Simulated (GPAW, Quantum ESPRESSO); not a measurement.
# Core-hole calculation of the Al K edge in Al (Aluminum, Fm-3m), part 4 of 4

Do two independent programs agree on the Al K edge of Al (Aluminum, Fm-3m)? The same cell and functional are run with XSpectra and with GPAW.

Quantum ESPRESSO 7.5 and GPAW 26.7.0; core-hole supercells, plane-wave PAW LDA.

So far. Step 10 (Ground state of the crystal (GPAW)): The mesh shows no gap, so the system is treated as a metal and the core electron is put at the Fermi level (neutral cell). Step 11 (Spectrum without a core hole, Al atom 1 (GPAW)): Main maxima below 22 eV (height): 1.5 eV (0.67), 3.3 eV (0.76), 6.2 eV (1.19) and 15.2 eV (1.26). 

**13. Spectrum with XCH, Al atom 1 (GPAW)**

Level of this step: X-ray absorption from dipole matrix elements to empty bands, plane-wave PAW LDA (GPAW).

The holes are 5.7 Å apart. The excited electron is kept in the cell, where it fills the lowest empty states and screens the hole. After the field has converged, empty bands are computed with the density fixed and the dipole matrix elements are summed.

The input, xas.py:

```python
import numpy as np
from ase import Atoms
from ase.parallel import parprint, paropen
from gpaw import GPAW, PW, FermiDirac, Mixer, MixerDif, setup_paths
from gpaw.test import gen
setup_paths.insert(0, '.')
gen('Al', name='fch1s', xcname='LDA', corehole=(1, 0, 1), write_xml=True)
from gpaw.mpi import world
world.barrier()

atoms = Atoms('Al8',
    cell=[[0, 4.04961, 4.04961],
     [4.04961, 0, 4.04961],
     [4.04961, 4.04961, 0]],
    scaled_positions=[[0, 0, 0],
     [0, 0, 0.5],
     [0, 0.5, 0],
     [0.5, 0, 0],
     [0, 0.5, 0.5],
     [0.5, 0, 0.5],
     [0.5, 0.5, 0],
     [0.5, 0.5, 0.5]],
    pbc=True)
atoms.calc = calc = GPAW(legacy_gpaw=True, mode=PW(500), xc='LDA', setups={0: 'fch1s'},
    kpts={'size': (5, 5, 5), 'gamma': True}, occupations=FermiDirac(0.1),
    charge=-1, mixer=Mixer(0.1, 5, 50), maxiter=150,
    convergence={'density': 0.0001}, txt='scf.txt')
energy = atoms.get_potential_energy() + calc.get_reference_energy()
ef = calc.get_fermi_level()
out = dict(energy=energy, fermi=ef, forces=atoms.get_forces().tolist())
parprint(f'all-electron energy {energy:.4f} eV, Fermi level {ef:.4f} eV')
ev = np.array([[calc.get_eigenvalues(k, s) for k in range(len(calc.get_ibz_k_points()))] for s in range(calc.get_number_of_spins())])
out['homo'], out['lumo'], out['counts'] = ev[ev < ef].max(), ev[ev > ef].min(), sorted(set((ev < ef).sum((0, 2)).tolist()))
out['filled'] = (ev[:, 0] < ef).sum(1).tolist()

from ase.units import Ha
from gpaw.xas import dipole_matrix_elements
nb = int(calc.get_number_of_electrons() / 2) + 82
top, nb = nb, nb + 8 + nb // 12
nscf = calc.fixed_density(kpts={'size': (7, 7, 7), 'gamma': True}, nbands=nb,
    convergence={'bands': top, 'eigenstates': 1e-5}, maxiter=60, txt='nscf.txt')
cell = atoms.cell.array
ops = [cell.T @ U.T @ np.linalg.inv(cell.T) for U in nscf.wfs.kd.symmetry.op_scc]
E = np.arange(-6, 34, 0.1)
fwhm = np.interp(E, [4, 25], [0.9, 3.5])
Y, X, zero, highest = 0, 0, 1e9, 1e9
for spin in range(nscf.get_number_of_spins()):
    wfs = nscf.wfs
    A = dipole_matrix_elements(wfs.setups[0])
    eps = np.zeros((wfs.kd.nibzkpts, nb))
    d = np.zeros((3, A.shape[1], wfs.kd.nibzkpts, nb), complex)
    for kpt in wfs.kpt_u:
        if kpt.s == spin and 0 in kpt.P_ani:
            eps[kpt.k] = kpt.eps_n * Ha
            d[:, :, kpt.k] = (kpt.weight * wfs.nspins / 2) ** 0.5 * np.inner(A, kpt.P_ani[0])
    world.sum(eps)
    world.sum(d)
    T = np.einsum('amkn,bmkn->abkn', d, d.conj()).real
    T = sum(np.einsum('ai,ijkn,bj->abkn', R, T, R) for R in ops) / len(ops)
    empty = eps > ef
    zero, highest = min(zero, eps[empty].min()), min(highest, eps[:, top - 1].min())
    lines = [(eps, T, empty)] if spin == 0 else lines + [(eps, T, empty)]
for eps, T, empty in lines:
    f = np.einsum('aakn->akn', T).reshape(3, -1)
    x = eps.ravel() - zero
    w = np.interp(x, E, fwhm) / 2.35482
    g = np.exp(-0.5 * ((E[:, None] - x) / w) ** 2) / (w * (2 * np.pi) ** 0.5)
    Y = Y + (f * empty.ravel()) @ g.T
    X = X + (f * ~empty.ravel()) @ g.T
out.update(E=E.round(2).tolist(), xas=Y.tolist(), xes=X.tolist(), zero=zero, valid=highest - zero, nk=len(eps), nb=nb)
for i in range(0, len(E), 10):
    parprint(f'{E[i]:7.2f}', *(f'{v:10.3e}' for v in Y[:, i]))
import json
with paropen('out.json', 'w') as f:
    json.dump(out, f)
```

Launch:

```console
> OMP_NUM_THREADS=1 mpirun -n 4 gpaw python xas.py
```

Numbers of over 12 decimals in the logs are rounded to 6 here.

Output:

```text
Input parameters:
  charge: -1
  convergence: {density: 0.0001}
  kpts: {gamma: True,
         size: (5, 5, 5)}
  maxiter: 150
  mixer: {backend: pulay,
          beta: 0.1,
          method: separate,
          nmaxold: 5,
          weight: 50}
  mode: {ecut: 500.0,
         name: pw}
  occupations: {fixmagmom: False,
                name: fermi-dirac,
                width: 0.1}
  setups: {0: fch1s}

Initialize ...

[... PAW data sets ...]

Reference energy: -51054.331807  # eV

Spin-paired calculation

[... convergence settings ...]
Symmetries present (total): 48
  [... symmetry matrices ...]

125 k-points: 5 x 5 x 5 Monkhorst-Pack grid
10 k-points in the irreducible part of the Brillouin zone
       k-points in crystal coordinates                weights
   0:     0.00000000    0.00000000    0.00000000          1/125
   1:     0.20000000    0.20000000    0.00000000          6/125
   2:     0.20000000    0.20000000    0.20000000          8/125
   3:     0.40000000    0.20000000   -0.20000000         24/125
   4:     0.40000000    0.20000000    0.20000000         12/125
   5:     0.40000000    0.40000000   -0.40000000         24/125
   6:     0.40000000    0.40000000   -0.20000000         12/125
   7:     0.40000000    0.40000000    0.00000000          6/125
   8:     0.40000000    0.40000000    0.20000000         24/125
   9:     0.40000000    0.40000000    0.40000000          8/125

Wave functions: Plane wave expansion
  Cutoff energy: 500.000 eV
  Number of coefficients (min, max): 3360, 3393
  Pulay-stress correction: 0.000000 eV/Ang^3 (de/decut=0.000000)
  Using FFTW library
  Wavefunction extrapolation:
    Improved wavefunction reuse through dual PAW basis

Occupation numbers: Fermi-Dirac:
  width: 0.1000  # eV

Eigensolver
   Davidson(niter=2)

Densities:
  Coarse grid: 30*30*30 grid
  Fine grid: 60*60*60 grid
  Total Charge: 0.000000

Density mixing:
  Method: separate
  Backend: pulay
  Linear mixing parameter: 0.1
  old densities: 5
  Width of damping distribution: 1.1
  Damping of long wavelength oscillations: 50

[... Hamiltonian set-up ...]
Number of atoms: 8
Number of atomic orbitals: 32
Number of bands in calculation: 19
Number of valence electrons: 25
Bands to converge: occupied

... initialized

Initializing position-dependent things.

Density initialized from atomic densities
Creating initial wave functions:
  19 bands from LCAO basis set

                    Al
             Al
               Al

        Al         Al
            Al
             Al
       Al

Atomic positions and initial magnetic moments

Positions:
   0 Al     0.000000    0.000000    0.000000    ( 0.0000,  0.0000,  0.0000)
   1 Al     2.024805    2.024805    0.000000    ( 0.0000,  0.0000,  0.0000)
   2 Al     2.024805    0.000000    2.024805    ( 0.0000,  0.0000,  0.0000)
   3 Al     0.000000    2.024805    2.024805    ( 0.0000,  0.0000,  0.0000)
   4 Al     4.049610    2.024805    2.024805    ( 0.0000,  0.0000,  0.0000)
   5 Al     2.024805    4.049610    2.024805    ( 0.0000,  0.0000,  0.0000)
   6 Al     2.024805    2.024805    4.049610    ( 0.0000,  0.0000,  0.0000)
   7 Al     4.049610    4.049610    4.049610    ( 0.0000,  0.0000,  0.0000)

Unit cell:
           periodic     x           y           z      points  spacing
  1. axis:    yes    0.000000    4.049610    4.049610    30     0.1559
  2. axis:    yes    4.049610    0.000000    4.049610    30     0.1559
  3. axis:    yes    4.049610    4.049610    0.000000    30     0.1559

  Lengths:   5.727013   5.727013   5.727013
  Angles:   60.000000  60.000000  60.000000

Effective grid spacing dv^(1/3) = 0.1701

iter:   1   -43.821712
iter:   2   -43.238434   -2.16  -0.82
iter:   3   -42.717410   -1.74  -0.89
iter:   4   -42.676672   -3.37  -1.10
iter:   5   -42.669539   -3.72  -1.41
iter:   6   -42.672015c  -3.59  -2.13
iter:   7   -42.668882c  -3.79  -2.26
iter:   8   -42.670146c  -4.04  -2.67
iter:   9   -42.668515c  -4.38  -2.47
iter:  10   -42.668541c  -6.29  -3.51
iter:  11   -42.668532c  -7.91c -3.60
iter:  12   -42.668531c  -7.69c -3.65
iter:  13   -42.668537c  -7.27  -3.73
iter:  14   -42.668523c  -6.60  -3.84
iter:  15   -42.668531c  -6.99  -3.64
iter:  16   -42.668533c  -7.70c -3.95
iter:  17   -42.668531c  -8.51c -4.59c

Converged after 17 iterations.

Dipole moment: (-0.000000, -0.000000, -0.000000) |e|*Ang

Energy contributions relative to reference atoms: (reference = -51054.331807)

Kinetic:        +35.673633
Potential:      -23.597372
External:        +0.000000
XC:             -54.585300
Entropy (-ST):   -0.154528
Local:           -0.082229
SIC:             +0.000000
--------------------------
Free energy:    -42.745795
Extrapolated:   -42.668531

Showing only first 2 kpts
 Kpt  Band  Eigenvalues  Occupancy
  0    10      3.88359    2.00000
  0    11      3.88359    2.00000
  0    12      4.86574    2.00000
  0    13      5.35675    2.00000

  1    10      4.55509    2.00000
  1    11      4.58637    2.00000
  1    12      5.43996    2.00000
[...]
Fermi level: 7.05603

No gap
No difference between direct/indirect transitions

Forces in eV/Ang:
  0 Al    0.00000   -0.00000   -0.00000
  1 Al    0.00000   -0.00000   -0.00000
  2 Al   -0.00000    0.00000    0.00000
  3 Al    0.00000    0.00000    0.00000
  4 Al    0.00000    0.00000    0.00000
  5 Al    0.00000   -0.00000    0.00000
  6 Al   -0.00000    0.00000    0.00000
  7 Al    0.00000    0.00000    0.00000
Scalar-relativistic atomic LDA calculation for Al (Aluminium, Z=13)
Core hole in 1s state (1s occupation: 1.0)
450 radial gridpoints.
|------------------------------------------------|
|------------------------------------------------|
[... the atom generator's iteration count ...]

Energy contributions:
-------------------------
Kinetic:     +183.893595
XC:           -14.209497
Potential:   -353.628519
-------------------------
Total:       -183.944421

state      eigenvalue         ekin         rmax
-----------------------------------------------
1s^1.0 :   -60.362648    82.057235        0.077
2s^2.0 :    -5.188665    12.296859        0.473
2p^6.0 :    -3.893101    12.072890        0.390
3s^2.0 :    -0.683483     1.740987        1.779
3p^1.0 :    -0.437761     1.323330        2.009
-----------------------------------------------
(units: Bohr and Hartree)

Generating PAW setup
Kinetic energy of the core from tauc = 179.402319
Cutoffs:
rc(s)=2.050
rc(p)=2.050
rc(d)=2.050
rc(vbar)=1.845
rc(comp)=2.050
rc(nct)=2.050

Kinetic energy of the core states: 179.088292
Charge: 1.0
Core electrons: 9.0
Valence electrons: 3.0
Pseudo-core charge: 0.169630
Shape function alpha=2.380
Pseudo-electron charge 3.431685
state    eigenvalue         norm
--------------------------------
3s(2) :    -0.683483     1.126964
*s    :     0.316517
3p(1) :    -0.437761     1.008127
*p    :     0.562239
*d    :     0.000000
--------------------------------

Diagonalizing with gridspacing h=0.050

state   all-electron     PAW
-------------------------------
3s:      -0.683483    -0.683641
3p:      -0.437761    -0.437937
*d:                   -0.137096
*f:                   -0.021062
-------------------------------
all-electron energy -51097.0003 eV, Fermi level 7.0560 eV
[...]
31.00  8.664e-06  8.664e-06  8.664e-06
  32.00  9.956e-06  9.956e-06  9.956e-06
  33.00  1.032e-05  1.032e-05  1.032e-05
```

The Al K spectrum, Al atom 1, excited-electron core hole (neutral cell) (energy from the lowest empty level; intensity scaled to a mean of 1 over the first 20 eV):

```
E (eV)  intensity
  -2.0       0.00
  -1.5       0.00
  -1.0       0.00
  -0.5       0.07
   0.0       0.37
   0.5       0.70
   1.0       0.90
   1.5       0.94
   2.0       1.02
   2.5       1.12
   3.0       1.13
   3.5       1.15
   4.0       1.53
   4.5       1.57
   5.0       1.40
   5.5       1.35
   6.0       1.23
   6.5       1.14
   7.0       1.00
   7.5       0.93
   8.0       0.94
   8.5       0.93
   9.0       0.91
   9.5       0.93
  10.0       0.96
  10.5       1.01
  11.0       1.11
  11.5       1.19
  12.0       1.18
  12.5       1.11
  13.0       1.06
  13.5       1.05
  14.0       1.03
  14.5       0.98
  15.0       0.92
  15.5       0.88
  16.0       0.87
  16.5       0.86
  17.0       0.82
  17.5       0.77
  18.0       0.73
  18.5       0.70
  19.0       0.68
  19.5       0.67
  20.0       0.65
  20.5       0.62
  21.0       0.58
  21.5       0.53
  22.0       0.48
  22.5       0.43
  23.0       0.38
  23.5       0.33
  24.0       0.29
  24.5       0.26
  25.0       0.23
  25.5       0.22
  26.0       0.21
  26.5       0.22
  27.0       0.24
  27.5       0.29
  28.0       0.36
  28.5       0.45
  29.0       0.57
```

Main maxima below 24 eV (height): 2.8 eV (1.14), 4.3 eV (1.63) and 11.7 eV (1.20). 

The total-energy difference is 1563.59 eV. With the free-atom term of -13.88 eV for this edge, the photon energy is 1549.70 eV.

**14. The two programs side by side**

The line shapes differ (Lorentzian half width 0.4 eV up to 4 eV, rising linearly to 1.75 eV at 25 eV (not a setting of the program: the run's 0.4 eV curve was folded afterwards with a further Lorentzian above 4 eV), against Gaussian full width 0.9 eV up to 4 eV, rising linearly to 3.5 eV at 25 eV), so both get a further Gaussian of 1.5 eV full width before they are compared; the Lorentzian tails remain.

```
E (eV)  XSpectra  GPAW
 -2.00      0.08  0.00
 -1.25      0.13  0.04
 -0.50      0.27  0.19
  0.25      0.52  0.52
  1.00      0.78  0.81
  1.75      0.94  0.98
  2.50      1.05  1.09
  3.25      1.20  1.21
  4.00      1.35  1.39
  4.75      1.37  1.43
  5.50      1.31  1.33
  6.25      1.21  1.18
  7.00      1.09  1.04
  7.75      1.01  0.95
  8.50      0.99  0.93
  9.25      0.99  0.93
 10.00      1.02  0.98
 10.75      1.04  1.06
 11.50      1.08  1.14
 12.25      1.11  1.13
 13.00      1.07  1.08
 13.75      1.01  1.03
 14.50      0.97  0.97
 15.25      0.94  0.91
 16.00      0.89  0.87
 16.75      0.84  0.83
 17.50      0.80  0.78
 18.25      0.76  0.72
 19.00      0.72  0.69
 19.75      0.68  0.66
 20.50      0.64  0.61
 21.25      0.59  0.55
 22.00      0.54  0.48
 22.75      0.49  0.41
 23.50      0.45  0.34
 24.25      0.41  0.28
 25.00      0.39  0.24
 25.75      0.39  0.22
 26.50      0.41  0.23
 27.25      0.46  0.28
 28.00      0.53  0.37
 28.75      0.64  0.48
```

```csv
,XSpectra,GPAW
k mesh of the spectrum,6×6×6,7×7×7
cutoff (eV),544,500
"highest intensity below 16 eV after the common broadening, eV (height)",4.4 (1.38),4.5 (1.44)
"zero, corrected photon energy (eV)",1549.8,1549.7
"core time, hole field and spectrum",3.5 min,-
```

**15. What the core hole does**

XSpectra's curves. Both curves are counted from their own zero, so only the shift of weight within the empty states shows.

```
E (eV)  no hole   XCH
  -2.0     0.04  0.06
  -1.0     0.07  0.10
   0.0     0.24  0.37
   1.0     0.59  0.80
   2.0     0.55  0.97
   3.0     0.71  0.95
   4.0     0.82  1.42
   5.0     0.92  1.30
   6.0     1.08  1.25
   7.0     1.08  0.96
   8.0     1.07  1.02
   9.0     0.95  0.90
  10.0     0.92  1.12
  11.0     1.16  0.94
  12.0     1.15  1.28
  13.0     1.21  1.30
  14.0     1.25  0.83
  15.0     1.20  1.24
  16.0     1.34  0.87
  17.0     1.25  0.92
  18.0     1.12  0.77
  19.0     1.01  0.81
  20.0     1.00  0.75
  21.0     1.00  0.60
  22.0     0.83  0.59
  23.0     0.71  0.47
  24.0     0.55  0.32
  25.0     0.35  0.26
  26.0     0.33  0.29
  27.0     0.23  0.24
  28.0     0.22  0.31
  29.0     0.35  0.60
  30.0     0.48  0.92
  31.0     0.66  1.38
  32.0     1.27  1.35
```

With each curve scaled to its own mean, the area from −2 to 6 eV with the hole is 6.5 against 4.5, and the centre of weight from −1 to 20 eV moves by -1.4 eV: the hole pulls the absorber's empty states down.

**16. Summary of results**

| Property | Result |
| --- | --- |
| absorber and edge | Al K, atom 1 of the ground-state input (counted from 1) |
| surroundings | 12 Al at 2.86 Å (cuboctahedral, site symmetry m-3m) |
| highest intensity below 16 eV (XSpectra, narrow line) | 4.0 eV above the zero, height 1.43 |
| photon energy of the zero, with the added terms | 1549.8 eV (raw 1563.6 eV; LDA puts this hole about 7 eV below PBE, itself good to a few eV) |

In words: The two programs agree closely: 5 % r.m.s. remains over the first 14 eV after a relative shift of 0.0 eV, and their photon-energy zeros differ by 0.1 eV. In XSpectra the Al K edge of atom 1, with 12 Al at 2.86 Å (cuboctahedral, site symmetry m-3m), has its highest intensity of the first 16 eV at 4.0 eV above the zero, near 1554 eV in photon energy (LDA puts this hole about 7 eV below PBE, itself good to a few eV), 1.4 times the mean level of the first 20 eV (Lorentzian half width 0.4 eV). In XSpectra: With each curve scaled to its own mean, the area from −2 to 6 eV with the hole is 6.5 against 4.5, and the centre of weight from −1 to 20 eV moves by -1.4 eV: the hole pulls the absorber's empty states down. In GPAW: With each curve scaled to its own mean, the area from −2 to 6 eV with the hole is 6.9 against 4.6, and the centre of weight from −1 to 20 eV moves by -1.5 eV: the hole pulls the absorber's empty states down. 3 further runs of this session are left out of this account as redundant. The holes are only 5.7 Å apart, so the shape is probably not converged with cell size; no larger cell was run here. The structure is a published determination, not relaxed.

[Banner, clock and machine lines of the logs are left out without a mark of their own.]

[Logs are printed without paths, hosts, clocks, repeated set-up lines and the standing remarks that a program may print on its own settings, such as how far it seeks lower states.]

[Hosts, paths, dates, database ids (printed as entryN), source tags and the programs' standing remarks are cut or masked in the printed files.]

[Lists of maxima count a maximum above −3 eV only where it reaches 4 % of the highest in the window and stands out from its surroundings by 2 % of it (1.5 % where it reaches 55 %); shoulders and weaker maxima are passed over, and of the rest the first, up to two pre-edge ones and the few strongest are named.]
